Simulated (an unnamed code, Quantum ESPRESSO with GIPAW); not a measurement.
# C_Q, η_Q and the second-order shift of 17O in LiTaO3

A plane-wave PAW calculation (PBEsol, the unnamed code) gives this electric field gradient, in 10²¹ V/m² and Cartesian axes, at one O site of LiTaO3 (atom 3; bound to Ta2Li2; site symmetry 1):

```
     -0.6371       -0.8326        1.2553
     -0.8326        0.2282       -0.4063
      1.2553       -0.4063        0.4089
```

17O has spin 5/2, Q = -0.02558 barn and |γ|/2π = 5.7742 MHz/T. The cell is the R3c form of a database entry, atoms relaxed, static and at 0 K, with no spin-orbit coupling beside its heavy atoms. 

**Task.** Find C_Q, η_Q and ν_Q, and the shift and width of the central transition under fast MAS at 11.7 T and 20 T.

1. The tensor is symmetric and traceless. Its eigenvalues, ordered by size, are V_xx = -0.0920, V_yy = -1.6094 and V_zz = 1.7014.

2. η_Q = (V_xx − V_yy)/V_zz = 0.892.

3. C_Q = eQV_zz/h. One unit of 10²¹ V/m² with one barn gives 24.18 MHz, so C_Q = 24.18 × −0.02558 × 1.7014 = -1.052 MHz. A spectrum shows its size, not its sign.

4. ν_Q = 3C_Q/[2I(2I−1)] = 0.158 MHz in size, and P_Q = |C_Q|√(1 + η²/3) = 1.184 MHz.

5. The resonances lie at ν0 = 67.56 and 115.48 MHz, so ν_Q/ν0 is 0.002 at most and second order holds. The centre of gravity moves by δ_Q = −(3/40)(P_Q/ν0)² F × 10⁶ ppm, with F = [I(I+1) − 3/4]/[I²(2I−1)²] = 0.08: -1.84 ppm at 11.7 T and -0.630 ppm at 20 T.

6. Summing the second-order term over orientations gives a full width of 4.11 ppm (0.28 kHz) and 1.41 ppm (0.16 kHz). In ppm both fall as 1/B²: (11.7/20)² = 0.342. The spinning rate must pass the static width for this shape to show cleanly.

Run time: 1.5 s on 4 threads of Arm Neoverse V1, shared host (unnamed code, SCF and fields at the nuclei, PBEsol, LiTaO3, 10 atoms, k-mesh 4×4×4, cutoff 420 eV).

[Banner, clock, file and message-heading lines were taken out of the pw.x and gipaw.x logs.]

[Logs are printed without paths, hosts, clocks, repeated set-up lines and the standing remarks that a program may print on its own settings, such as how far it seeks lower states.]

[Hosts, paths, dates, database ids (printed as entryN), source tags and the programs' standing remarks are cut or masked in the printed files.]

[This study's Quantum ESPRESSO runs used a patched development version (8.0dev).]
